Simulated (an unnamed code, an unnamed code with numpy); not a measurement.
# KCl: photoexcited carriers and the lattice, part 3 of 3

What does a dense electron–hole plasma do to the lattice of KCl? The cell was relaxed beforehand at this level; its volume lies 15.0 % under that of the starting entry.

unnamed code; DFT LDA, scalar-relativistic, plane waves, PAW.

So far. Step 3 (Ground state, excited electrons 0 e/cell): At this level the gap is 5.12 eV on the k-mesh of the self-consistent run, which can miss the band edges. Step 8 (Phonons, excited electrons 0.12 e/cell): The highest branch reaches 165 cm⁻¹ on this path, at M. No branch goes imaginary on this path. The relaxed cell has a = 3.636 Å (conventional setting).

### 9. Self-consistent run, excited carriers

input.yaml reads:

```yaml
crystal:
  lattice:
    - [3.6362932731, 0.0, 0.0]
    - [0.0, 3.6362932731, 0.0]
    - [0.0, 0.0, 3.6362932731]
  atoms:
    - { symbol: K, position: [0.0, 0.0, 0.0] }
    - { symbol: Cl, position: [0.5, 0.5, 0.5] }
kpoints:
  mp_grid: { grid: [10, 10, 10] }
hamiltonian:
  xc: lda
scf:
  occupations: { method: fermi_dirac, width: 0.026, conduction_electrons: 0.3 }
  n_extra_bands: 8
output:
  forces: true
  stress: true
  eigenvalues: true
  populations: true
```

Launch:

```
dft run input.yaml --threads 4 --pin off --max-ram 8192MiB --backend cpu --events-out ev --progress --plain --runs-dir out
```

Numbers of over 12 decimals in the logs are rounded to 6 here.

The log of the run:

```text
[...]
Crystal: 2 atoms, lattice volume = 48.081 Å³
Basis set: ecut = 420 eV, 925 PW (Γ)
Bands: 17, of which v1, the nominal top of the filled ones, is band 8 counted from 1 (7 counted from 0)
Symmetry: 48 space group operations
[...]
k-points: 56 of 1000
[...]
k-point 1: bands = [... 4 lower, -7.4061, 2.2812, 2.5214, 2.5214, 8.5865, 9.4156, 9.5913, 14.1969, ... 5 higher]
  k-point 2: bands = [... 4 lower, -7.3898, 1.7200, 2.5044, 2.5044, 9.2435, 9.7015, 10.3258, 14.1107, ... 5 higher]
  k-point 55: bands = [... 4 lower, -7.7051, 1.0380, 1.0380, 1.0380, 12.1415, 12.1415, 12.1415, 13.6839, ... 5 higher]
--- Löwdin populations: 2 sites ---
  site symbol       q [e]
     0      K      8.3810
     1     Cl      7.4512
  spilling = 0.010488 (of n_electrons = 16.000000)
[key lines of the parts left out:]
SCF converged after 7 iterations
Free energy (F): -2542.280410 eV
Fermi energy:    6.088179 (holes 2.540315, electrons 9.636043) eV
P = ⅓ Tr σ = 2.8289 GPa (28.289 kbar)
```

Wall time 0.95 s (4 threads of Arm Neoverse V1, shared host); peak memory 0.35 GiB.

### 10. Phonons, excited electrons 0.3 e/cell

input.yaml, the sections that differ from step 9:

```yaml
output:
  eigenvalues: true
phonons:
  method: fd
  supercell: [2, 2, 2]
  temperatures: { t_max: 1000, t_step: 50 }
  qpath:
    path:
      - [[0.0, 0.0, 0.0], [0.0, 0.5, 0.0], [0.5, 0.5, 0.0], [0.0, 0.0, 0.0], [0.5, 0.5, 0.5], [0.0, 0.5, 0.0]]
      - [[0.5, 0.5, 0.5], [0.5, 0.5, 0.0]]
    npoints: 10
# crystal, kpoints, hamiltonian, scf: as in step 9
```

The log of the run:

```text
[...]
Crystal: 2 atoms, lattice volume = 48.081 Å³
Basis set: ecut = 420 eV, 925 PW (Γ)
Bands: 17, of which v1, the nominal top of the filled ones, is band 8 counted from 1 (7 counted from 0)
Symmetry: 48 space group operations
k-points: 56 of 1000
[...]
SCF iter   1: F=—  HF=-2543.718731 eV  |F-HF|=—  |Δ(HF+E_count)|=         —  Δρ=6.36e-2  dr2=3.58e0  ethr=3.10e-3  ⟨swp⟩=6.4  Hψ=5851  notcnv=0
[...]
k-point 9: bands = [... 4 lower, -23.7830, -23.7830, -23.7830, -23.7712, -10.0974, -10.0464, -10.0464, -10.0464, ... 124 higher]
[...]
ASR residual: 1.614e-4 → 0.000e0 eV/Å²; symmetrization residual: 2.419e-5 eV/Å²
  largest component of a force at the reference: 3.1e-29 eV/Å
  ASR residual per site (eV/Å²): 1.33e-4 1.61e-4
  Γ frequencies (cm⁻¹): 0.00 0.00 0.00 149.13 149.13 149.13
[...]
[key lines of the parts left out:]
SCF converged after 2 iterations
Free energy (F): -20338.243283 eV
Fermi energy:    6.088160 (holes 2.540277, electrons 9.636043) eV
```

The job ended after 41 s (4 threads; peak memory 1.8 GiB; 2.7 min of CPU time).

### 11. The series

This step: DFT LDA, scalar-relativistic, plane waves, PAW (unnamed code with numpy post-processing).

At the cell of the ground state; adiabatic phonons, no LO-TO term. Series, by row:

```
x electrons a cell held in the conduction bands (e/cell)  carriers (cm^-3)  pressure change (GPa)  gap between the band sets (eV)  Fermi level - valence top (eV)  largest force component (eV/Å)  highest Γ mode (cm⁻¹)  lowest optical Γ mode (cm⁻¹)  lowest mode off Γ (cm⁻¹)
                                                       0                 0                 -0.002                            5.12                               -                               0                  136.1                         136.1                      80.1
                                                    0.04           8.32e20                  0.744                           5.172                               -                               0                  137.1                         137.1                      80.5
                                                    0.12           2.50e21                  1.346                           5.296                               -                               0                  142.1                         142.1                      84.8
                                                     0.3           6.24e21                  2.832                           5.576                               -                               0                  149.1                         149.1                      58.9
```

The frequency by x electrons a cell held in the conduction bands:

```
x electrons a cell held in the conduction bands (e/cell)  highest Γ mode (cm⁻¹)  lowest optical Γ mode (cm⁻¹)  lowest mode off Γ (cm⁻¹)
                                                   0.000                    136                           136                      80.1
                                                   0.040                    137                           137                      80.5
                                                   0.120                    142                           142                      84.8
                                                   0.300                    149                           149                      58.9
```

### 12. What came out

* x electrons a cell held in the conduction bands (e/cell), first and last: 0 and 0.3
* carriers (cm^-3), first and last: 0 and 6.24e21
* pressure change (GPa), first and last: -0.002 and 2.832
* gap between the band sets (eV), first and last: 5.120 and 5.576
* highest Γ mode (cm⁻¹), first and last: 136.1 and 149.1
* lowest optical Γ mode (cm⁻¹), first and last: 136.1 and 149.1
* lowest mode off Γ (cm⁻¹), first and last: 80.1 and 58.9

What this shows: With 0.3 excited electrons a cell the highest zone-centre frequency rises by 9.6 %. The highest zone-centre frequency goes from 136 to 149 cm⁻¹ at the last point. The lowest frequency off the zone centre on the q-mesh goes from 80 to 59 cm⁻¹ at the last point. At the last point the carriers raise the mean pressure on the clamped cell by 2.8 GPa. Frequencies are ranked by size, not followed by pattern, so where modes cross a single mode can soften far more than these figures show. The ions stay at their ground-state places. The gap column is the Kohn–Sham value and leaves out the change in screened exchange among the carriers. Electrons and holes keep separate Fermi levels, as after a light pulse and before recombination.

[Launcher and loader lines and one remark on files are left out of these logs.]

[Logs are printed without paths, hosts, clocks, repeated set-up lines and the standing remarks that a program may print on its own settings, such as how far it seeks lower states.]

[Hosts, paths, dates, database ids (printed as entryN), source tags and the programs' standing remarks are cut or masked in the printed files.]
